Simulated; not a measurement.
## CoSi (P2_13): phonon-mediated transition temperature

Aim: the phonon-mediated transition temperature of CoSi (P2_13) at ambient pressure, over a range of μ*. The cell shown first is a relaxed one, from steps not shown here.

Method: DFT PBE, scalar-relativistic, plane waves, PAW; PAW set soft_1.

## (1) The cell after earlier relaxation steps

Symmetry: P2_13, No. 198, cubic system. Conventional cell: a = 4.431 Å, b = 4.431 Å, c = 4.431 Å, α = 90.00°, β = 90.00°, γ = 90.00°. Nearest to Co lie 7 Si at 2.32 to 2.43 Å. Nearest to Si lie 7 Co at 2.32 to 2.43 Å. Farther neighbours are not listed.

## (2) Resistivity: q 2×2×2, k 6×6×6, scattering 8×8×8

The run that gives the couplings also evaluates McMillan's and Allen and Dynes's formulas and, where asked, the Eliashberg equations, over a range of μ*.

Input file input.yaml:

```yaml
crystal:
  lattice:
    - [4.4307009609, 0.0, 0.0]
    - [0.0, 4.4307009609, 0.0]
    - [0.0, 0.0, 4.4307009609]
  atoms:
    - { symbol: Co, position: [0.1450346412, 0.1450346412, 0.1450346412] }
    - { symbol: Co, position: [0.3549653588, 0.8549653588, 0.6450346412] }
    - { symbol: Co, position: [0.6450346412, 0.3549653588, 0.8549653588] }
    - { symbol: Co, position: [0.8549653588, 0.6450346412, 0.3549653588] }
    - { symbol: Si, position: [0.8431621294, 0.8431621294, 0.8431621294] }
    - { symbol: Si, position: [0.6568378706, 0.1568378706, 0.3431621294] }
    - { symbol: Si, position: [0.3431621294, 0.6568378706, 0.1568378706] }
    - { symbol: Si, position: [0.1568378706, 0.3431621294, 0.6568378706] }
kpoints:
  mp_grid: { grid: [6, 6, 6] }
hamiltonian:
  xc: pbe
  pseudopotentials: { kind: paw, paw: { folder: soft_1 } }
scf:
  occupations: { method: methfessel_paxton, width: 0.2 }
output:
  eigenvalues: true
phonons:
  method: dfpt
  qmesh: [2, 2, 2]
  temperatures: { t_max: 1000, t_step: 50 }
  qpath:
    path:
      - [[0.0, 0.0, 0.0], [0.0, 0.5, 0.0], [0.5, 0.5, 0.0], [0.0, 0.0, 0.0], [0.5, 0.5, 0.5], [0.0, 0.5, 0.0]]
      - [[0.5, 0.5, 0.5], [0.5, 0.5, 0.0], [0.5, 0.0, 0.0]]
    npoints: 6
  electrical_resistivity:
    mesh: [8, 8, 8]
    temperatures: [20.0, 50.0, 80.0, 100.0, 150.0, 200.0, 273.0, 300.0, 400.0, 500.0, 600.0, 800.0]
  superconductivity: { mesh: [8, 8, 8] }
```

Launch:

```console
$ dft run input.yaml --threads 16 --pin off --max-ram 92160MiB --backend cuda --events-out ev --progress --plain --runs-dir out --max-vram 78GiB
```

Numbers of over 12 decimals in the logs are rounded to 6 here.

The log of the run:

```text
Warning: phonons: the dynamical matrix that this run interpolates holds no multipole term above the dipole-dipole one, and a site of this crystal is no centre of inversion, so its interpolated transverse optical and acoustic branches and sound speeds can stay off near Gamma, and the density of states and the thermodynamics with them. What a run solves at a wave vector of phonons.qpoints, Gamma apart, where the deck admits one, is free of this, and under fd what a larger phonons.supercell samples
Engine: dft, aarch64-unknown-linux-gnu
Pseudopotentials: kind: paw
Pseudopotential: Co, paw, valence charge 17, recommended cutoff 420 eV (normal), soft_1/Co.paw
Pseudopotential: Si, paw, valence charge 4, recommended cutoff 420 eV (normal), soft_1/Si.paw
Functional definition: PBE
  parameter kappa = 0.804
  parameter beta = 0.066725
  exchange = pbe_x(kappa = kappa, mu = beta*pi^2/3)
  correlation = pbe_c(beta = beta)
[...]
Crystal: 8 atoms, lattice volume = 86.980 Å³
Basis set: ecut = 420 eV, 1743 PW (Γ), exchange–correlation on 60×60×60 points (8 copies of the dense FFT grid, shifted against one another)
Bands: 51, of which v1, the nominal top of the filled ones, is band 42 counted from 1 (41 counted from 0)
Symmetry: 12 space group operations
k-points: 24 of 216 (time reversal used)
Non-local potential: Co, projectors of the file, l = 0: 3, l = 1: 2, l = 2: 3, l = 3: 1
Non-local potential: Si, projectors of the file, l = 0: 2, l = 1: 2, l = 2: 1
PAW form: soft (Blöchl's): semilocal exchange-correlation on the pseudo side does not see the compensation charge
PAW one-centre angular grid: Co, 590 points (default); XC on 64 Gauss nodes
PAW one-centre angular grid: Si, 110 points (default); XC on 64 Gauss nodes
Initial density: superposition of atomic densities (chi_scale 0.1, normalization cell, long waves kept (reshape's long-wave potential 0.00 eV rms))
Initial wavefunctions: pseudopotential atomic-orbital guess
[...]
Functional: x = pbe(κ = 0.804, μ = 0.219515), c = pbe(β = 0.066725)
SCF iter   1: F=—  HF=-23054.348328 eV  |F-HF|=—  |Δ(HF+E_count)|=         —  Δρ=1.14e-1  dr2=1.11e1  ethr=3.10e-3  ⟨swp⟩=7.5  Hψ=4893  notcnv=0
preconditioner: auto → Kerker (q_TF=auto, 2.712 Å⁻¹)  [metal: Δε(μ)=0.056 eV  Ē_g=6.922 eV  σ=0.200 eV  W_gap=0.23  n_scr=26 (ndim 8)  ℏωp=28.7 eV  f_vac=0.000  D(μ)=1.61/eV (n_scr^D=6)]
SCF iter   2: F=—  HF=-23053.454557 eV  |F-HF|=—  |Δ(HF+E_count)|=   8.94e-1  S|Δr|=    0.00e0  Δρ=5.32e-2  dr2=3.21e0  ethr=3.10e-3  ⟨swp⟩=3.0  Hψ=2150  notcnv=0  defer=72
[...]
SCF iter  11: F=-23052.700443 eV  HF=-23052.700443 eV  |F-HF|=1.09e-11  |Δ(HF+E_count)|=  5.09e-11  S|Δr|=    0.00e0  Δρ=7.22e-8  dr2=3.00e-12  ethr=1.00e-12  ⟨swp⟩=12.5  Hψ=7353  notcnv=0
SCF 1 converged in 11 iterations: F = -23052.700443 eV  dr2 = 3.00e-12
  greatest PAW one-centre occupation: 1.000 electrons in one spin orbital (limit 2), on the Co atom at site 3 (counted from 0), in its partial waves of l = 1
[...]
iter 1 solved again at ethr=1.26e-6 eV; its pass at ethr=3.10e-3 eV (dr2=1.05e-3 eV) is discarded
SCF iter   1: F=—  HF=-23052.699906 eV  |F-HF|=—  |Δ(HF+E_count)|=         —  Δρ=4.30e-6  dr2=1.31e-8  ethr=1.26e-6  ⟨swp⟩=2.8  Hψ=7398  notcnv=0
eigensolver tolerance schedule: the retry pair's looser diagonalisation over-reported the residual by 80568.51 of it (diagonalisation noise at an unbounded share of the residual, at the tolerance the schedule requests for it); recorded, not acted on — ethr = c·dr2/N_el stays at c = 1.0e-1
preconditioner: auto → Kerker (q_TF=auto, 2.712 Å⁻¹)  [metal: Δε(μ)=0.089 eV  Ē_g=6.685 eV  σ=0.200 eV  W_gap=0.34  n_scr=26 (ndim 8)  ℏωp=28.7 eV  f_vac=0.000  D(μ)=1.73/eV (n_scr^D=6)]
SCF iter   2: F=—  HF=-23052.700443 eV  |F-HF|=—  |Δ(HF+E_count)|=   5.38e-4  S|Δr|=    0.00e0  Δρ=3.43e-6  dr2=6.87e-9  ethr=1.56e-11  ⟨swp⟩=3.2  Hψ=3317  notcnv=0
[...]
SCF iter  10: F=-23052.700443 eV  HF=-23052.700443 eV  |F-HF|=0.00e0  |Δ(HF+E_count)|=  1.09e-11  S|Δr|=    0.00e0  Δρ=5.12e-9  dr2=2.43e-14  ethr=1.00e-12  ⟨swp⟩=2.5  Hψ=2457  notcnv=0
SCF 2 converged in 10 iterations: F = -23052.700443 eV  dr2 = 2.43e-14
[...]
SCF 3 converged in 11 iterations: F = -23052.700443 eV  dr2 = 3.01e-12
[...]
SCF converged after 11 iterations
[...]
mean free path at 50 K (of a tensor a third of its trace): 998 nm by what each carries, 603 by the Fermi surface alone
  Hall coefficient in a weak field at 50 K (a third of the trace): -1.081e-8 m³/C (as a tensor it moves by 10.8 % between the two finest meshes); by each state's relaxation time: -1.137e-8 m³/C; by a constant relaxation time: -1.059e-8 m³/C
  mean free path at 80 K (of a tensor a third of its trace): 197 nm by what each carries, 119 by the Fermi surface alone
  Hall coefficient in a weak field at 80 K (a third of the trace): -9.261e-9 m³/C (as a tensor it moves by 0.5 % between the two finest meshes); by each state's relaxation time: -9.541e-9 m³/C; by a constant relaxation time: -1.035e-8 m³/C
  mean free path at 100 K (of a tensor a third of its trace): 107 nm by what each carries, 65.4 by the Fermi surface alone
  Hall coefficient in a weak field at 100 K (a third of the trace): -9.276e-9 m³/C (as a tensor it moves by 2.3 % between the two finest meshes); by each state's relaxation time: -9.485e-9 m³/C; by a constant relaxation time: -1.007e-8 m³/C
  mean free path at 150 K (of a tensor a third of its trace): 47.0 nm by what each carries, 29.2 by the Fermi surface alone
  Hall coefficient in a weak field at 150 K (a third of the trace): -9.950e-9 m³/C (as a tensor it moves by 16.9 % between the two finest meshes); by each state's relaxation time: -1.013e-8 m³/C; by a constant relaxation time: -9.188e-9 m³/C
  mean free path at 200 K (of a tensor a third of its trace): 35.5 nm by what each carries, 20.8 by the Fermi surface alone
  Hall coefficient in a weak field at 200 K (a third of the trace): -1.148e-8 m³/C (as a tensor it moves by 14.8 % between the two finest meshes); by each state's relaxation time: -1.177e-8 m³/C; by a constant relaxation time: -8.271e-9 m³/C
  mean free path at 273 K (of a tensor a third of its trace): 31.6 nm by what each carries, 17.1 by the Fermi surface alone
  Hall coefficient in a weak field at 273 K (a third of the trace): -1.284e-8 m³/C (as a tensor it moves by 17.5 % between the two finest meshes); by each state's relaxation time: -1.319e-8 m³/C; by a constant relaxation time: -7.082e-9 m³/C
  mean free path at 300 K (of a tensor a third of its trace): 30.3 nm by what each carries, 16.4 by the Fermi surface alone
  Hall coefficient in a weak field at 300 K (a third of the trace): -1.284e-8 m³/C (as a tensor it moves by 17.6 % between the two finest meshes); by each state's relaxation time: -1.316e-8 m³/C; by a constant relaxation time: -6.696e-9 m³/C
  mean free path at 400 K (of a tensor a third of its trace): 25.0 nm by what each carries, 14.4 by the Fermi surface alone
  Hall coefficient in a weak field at 400 K (a third of the trace): -1.170e-8 m³/C (as a tensor it moves by 16.0 % between the two finest meshes); by each state's relaxation time: -1.188e-8 m³/C; by a constant relaxation time: -5.499e-9 m³/C
  mean free path at 500 K (of a tensor a third of its trace): 20.2 nm by what each carries, 12.9 by the Fermi surface alone
  Hall coefficient in a weak field at 500 K (a third of the trace): -1.014e-8 m³/C (as a tensor it moves by 15.5 % between the two finest meshes); by each state's relaxation time: -1.022e-8 m³/C; by a constant relaxation time: -4.585e-9 m³/C
  mean free path at 600 K (of a tensor a third of its trace): 16.5 nm by what each carries, 11.6 by the Fermi surface alone
  Hall coefficient in a weak field at 600 K (a third of the trace): -8.781e-9 m³/C (as a tensor it moves by 12.7 % between the two finest meshes); by each state's relaxation time: -8.807e-9 m³/C; by a constant relaxation time: -3.868e-9 m³/C
  mean free path at 800 K (of a tensor a third of its trace): 11.4 nm by what each carries, 9.55 by the Fermi surface alone
  Hall coefficient in a weak field at 800 K (a third of the trace): -6.802e-9 m³/C (as a tensor it moves by 12.6 % between the two finest meshes); by each state's relaxation time: -6.778e-9 m³/C; by a constant relaxation time: -2.815e-9 m³/C
  the resistivity times a path that all electrons share, by the Fermi surface of the deck's mesh alone (a third of the trace): 9.222e-15 Ω·m²
  not converged in the mesh (λ; λ_tr; the resistivity at 20 K by 88.35 %; the resistivity at 50 K by 69.92 %; the resistivity at 80 K by 58.13 %; the resistivity at 100 K by 50.41 %; the resistivity at 150 K by 39.47 %; the resistivity at 200 K by 36.44 %; the resistivity at 273 K by 30.88 %; the resistivity at 300 K by 28.36 %; the resistivity at 400 K by 18.85 %; the resistivity at 500 K by 11.50 %; the resistivity [...]
  vibrations of 8 cells: unjudged by the run; compare a larger repeat
  the changes of the potential over all sites missed a rigid shift's by 0.00 % (the site terms' by 0.00 %)
  at the force constants' own smearing the fine mesh and the k-points of their solves give squared frequencies that differ by 0.4 % of the larger at the most, at (-0.5, -0.5, -0.5)
--- Superconductivity: potentials and phonons of a 2×2×2 supercell ---
           mesh         λ    ħω_log (meV)  μ* declared at (meV)
          8×8×8    0.0937          28.433               31.702
          4×4×4    2.7958          30.155               32.928
  λ by the species' shares of the modes' patterns: Co 0.0590, Si 0.0347
  with the Fermi level up to 54.3 meV (the hardest mode) off, states and modes as they are: density of states 0.2056 to 3.3304 /eV of one spin and cell, λ 0.0178 to 0.4569
  transition temperature on the deck's mesh (K), isotropic and anisotropic, restricted to the Fermi surface (FSR) and over the full bandwidth (FBW), and the last with the density of states resolved in a narrower window:
        μ*   McMillan   Allen–Dynes      iso. FSR      iso. FBW    aniso. FSR    aniso. FBW  narrow window
      0.08      0.000         0.000    none_found    none_found    none_found    none_found     none_found
      0.10          -             -    none_found    none_found    none_found    none_found     none_found
      0.12          -             -    none_found    none_found    none_found    none_found     none_found
      0.13          -             -    none_found    none_found    none_found    none_found     none_found
      0.14          -             -    none_found    none_found    none_found    none_found     none_found
      0.16          -             -    none_found    none_found    none_found    none_found     none_found
      0.20          -             -    none_found    none_found    none_found    none_found     none_found
  none_found: no transition down to 0.1 K
  isotope coefficients −∂ln Tc/∂ln M under μ* = 0.13, the force constants as they are, of the isotropic transitions restricted to the Fermi surface and over the full bandwidth: Co - and -, Si - and -
  not converged in the mesh (λ, the transition temperature): between neighbouring meshes, the two finest first, λ moves by 2882.99 % and the anisotropic transition temperature over the full bandwidth at μ* = 0.13 by (not known); converged means that the two finest part by at most 2.00 % and 5.00 %
  vibrations of 8 cells: unjudged by the run; compare a larger repeat
  the changes of the potential over all sites missed a rigid shift's by 0.00 % (the site terms' by 0.00 %)
  at the force constants' own smearing the fine mesh and the k-points of their solves give squared frequencies that differ by 0.4 % of the larger at the most, at (-0.5, -0.5, -0.5)
```

It took 43 s on 1 × NVIDIA GB200 with 16 threads of Arm Neoverse V2, shared host; peak memory 4.4 GiB.

This run has no spin polarisation, although Co can carry a moment.

This step gave:

```yaml
volume_per_atom: 10.87 Å³/atom
metallic_on_mesh: yes
gap_on_the_k_mesh: 0 eV
zero_point_energy: 0.4103 eV/cell
share_of_imaginary_modes_in_the_plain_interpolation_between_solved_wavevectors: 0
highest_frequency_solved_or_plainly_interpolated: 439.1 cm⁻¹
debye_temperature_second_moment: 539 K
resistivity_at_300_k: 56.32 μΩ cm
coupling_constant_lambda: 0.09372
density_of_states_at_the_fermi_level: 1.059 states/eV a spin and cell
log_mean_phonon_energy_omega_log: 28.43 meV
transport_coupling_constant_lambda_tr: 0.0963, 0.0963, 0.0963 (xx, yy, zz)
drude_plasma_energy: 0.9473, 0.9473, 0.9473 eV (xx, yy, zz)
resistivity_times_mean_free_path: 92.22, 92.22, 92.22 × 10⁻¹⁶ Ω m² (xx, yy, zz)
second_moment_phonon_energy_omega: 31.70 meV
```

An empty cell: under 1 mK by a formula, or no transition down to the floor of the Eliashberg search. Transition temperatures:

```
  μ*  McMillan Tc (K)  Allen–Dynes Tc (K)
0.08                -                   -
 0.1                -                   -
0.12                -                   -
0.13                -                   -
0.14                -                   -
0.16                -                   -
 0.2                -                   -
```

## (3) Resistivity: q 2×2×2, k 6×6×6, scattering 12×12×12

The next rung changes the scattering mesh, which samples the Fermi surface.

input.yaml, as its differences from that of step 2:

```diff
@@ -33,4 +33,4 @@
   electrical_resistivity:
-    mesh: [8, 8, 8]
+    mesh: [12, 12, 12]
     temperatures: [20.0, 50.0, 80.0, 100.0, 150.0, 200.0, 273.0, 300.0, 400.0, 500.0, 600.0, 800.0]
-  superconductivity: { mesh: [8, 8, 8] }
+  superconductivity: { mesh: [12, 12, 12] }
```

The log of the run:

```text
[...]
Crystal: 8 atoms, lattice volume = 86.980 Å³
Basis set: ecut = 420 eV, 1743 PW (Γ), exchange–correlation on 60×60×60 points (8 copies of the dense FFT grid, shifted against one another)
Bands: 51, of which v1, the nominal top of the filled ones, is band 42 counted from 1 (41 counted from 0)
Symmetry: 12 space group operations
k-points: 24 of 216 (time reversal used)
[...]
SCF iter   1: F=—  HF=-23054.348328 eV  |F-HF|=—  |Δ(HF+E_count)|=         —  Δρ=1.14e-1  dr2=1.11e1  ethr=3.10e-3  ⟨swp⟩=7.5  Hψ=4893  notcnv=0
[...]
SCF iter   2: F=—  HF=-23053.454557 eV  |F-HF|=—  |Δ(HF+E_count)|=   8.94e-1  S|Δr|=    0.00e0  Δρ=5.32e-2  dr2=3.21e0  ethr=3.10e-3  ⟨swp⟩=3.0  Hψ=2150  notcnv=0  defer=72
[...]
SCF iter  11: F=-23052.700443 eV  HF=-23052.700443 eV  |F-HF|=1.09e-11  |Δ(HF+E_count)|=  5.09e-11  S|Δr|=    0.00e0  Δρ=7.22e-8  dr2=3.00e-12  ethr=1.00e-12  ⟨swp⟩=12.5  Hψ=7353  notcnv=0
SCF 1 converged in 11 iterations: F = -23052.700443 eV  dr2 = 3.00e-12
[...]
SCF iter   2: F=—  HF=-23052.700443 eV  |F-HF|=—  |Δ(HF+E_count)|=   5.38e-4  S|Δr|=    0.00e0  Δρ=3.43e-6  dr2=6.87e-9  ethr=1.56e-11  ⟨swp⟩=3.2  Hψ=3317  notcnv=0
[...]
SCF iter  10: F=-23052.700443 eV  HF=-23052.700443 eV  |F-HF|=0.00e0  |Δ(HF+E_count)|=  1.09e-11  S|Δr|=    0.00e0  Δρ=5.12e-9  dr2=2.43e-14  ethr=1.00e-12  ⟨swp⟩=2.5  Hψ=2457  notcnv=0
SCF 2 converged in 10 iterations: F = -23052.700443 eV  dr2 = 2.43e-14
[...]
SCF 3 converged in 11 iterations: F = -23052.700443 eV  dr2 = 3.01e-12
[...]
SCF converged after 11 iterations
[...]
vibrations of 8 cells: unjudged by the run; compare a larger repeat
[...]
--- Superconductivity: potentials and phonons of a 2×2×2 supercell ---
           mesh         λ    ħω_log (meV)  μ* declared at (meV)
       12×12×12    0.0726          27.306               30.976
          6×6×6    0.0776          28.421               31.886
          3×3×3    0.0798          28.464               31.592
  λ by the species' shares of the modes' patterns: Co 0.0472, Si 0.0255
[...]
0.08          -             -    none_found    none_found    none_found    none_found     none_found
      0.10          -             -    none_found    none_found    none_found    none_found     none_found
      0.12          -             -    none_found    none_found    none_found    none_found     none_found
      0.13          -             -    none_found    none_found    none_found    none_found     none_found
      0.14          -             -    none_found    none_found    none_found    none_found     none_found
      0.16          -             -    none_found    none_found    none_found    none_found     none_found
      0.20          -             -    none_found    none_found    none_found    none_found     none_found
  none_found: no transition down to 0.1 K
[...]
not converged in the mesh (λ): between neighbouring meshes, the two finest first, λ moves by 6.81 % and 2.93 % and the anisotropic transition temperature over the full bandwidth at μ* = 0.13 by nothing (neither mesh has one) and nothing (neither mesh has one); converged means that the two finest part by at most 2.00 % and 5.00 %
  vibrations of 8 cells: unjudged by the run; compare a larger repeat
[...]
```

Run time: 59 s. Hardware: 1 × NVIDIA GB200 with 16 threads; peak memory 4.3 GiB.

Numbers from this step:

| Item | Value |
| --- | --- |
| resistivity at 300 K | 59.21 μΩ cm |
| coupling constant λ | 0.07262 |
| density of states at the Fermi level | 0.8172 states/eV a spin and cell |
| log mean phonon energy ħω_log | 27.31 meV |
| transport coupling constant λ_tr | 0.07506, 0.07506, 0.07506 (xx, yy, zz) |
| Drude plasma energy | 0.9113, 0.9113, 0.9113 eV (xx, yy, zz) |
| resistivity times mean free path | 100.2, 100.2, 100.2 × 10⁻¹⁶ Ω m² (xx, yy, zz) |
| second-moment phonon energy ħω₂ | 30.98 meV |

Transition temperatures:

```
  μ*
0.08
 0.1
0.12
0.13
0.14
0.16
 0.2
```

For the log mean phonon energy ħω_log, step 2 gave 28.4 meV; this run, with scattering mesh 12×12×12, gives 27.3 meV (-4 %).

[end of part 1 of 2]

[Logs are printed without paths, hosts, clocks, repeated set-up lines and the standing remarks that a program may print on its own settings, such as how far it seeks lower states.]

[Hosts, paths, dates, database ids (printed as entryN), source tags and the programs' standing remarks are cut or masked in the printed files.]
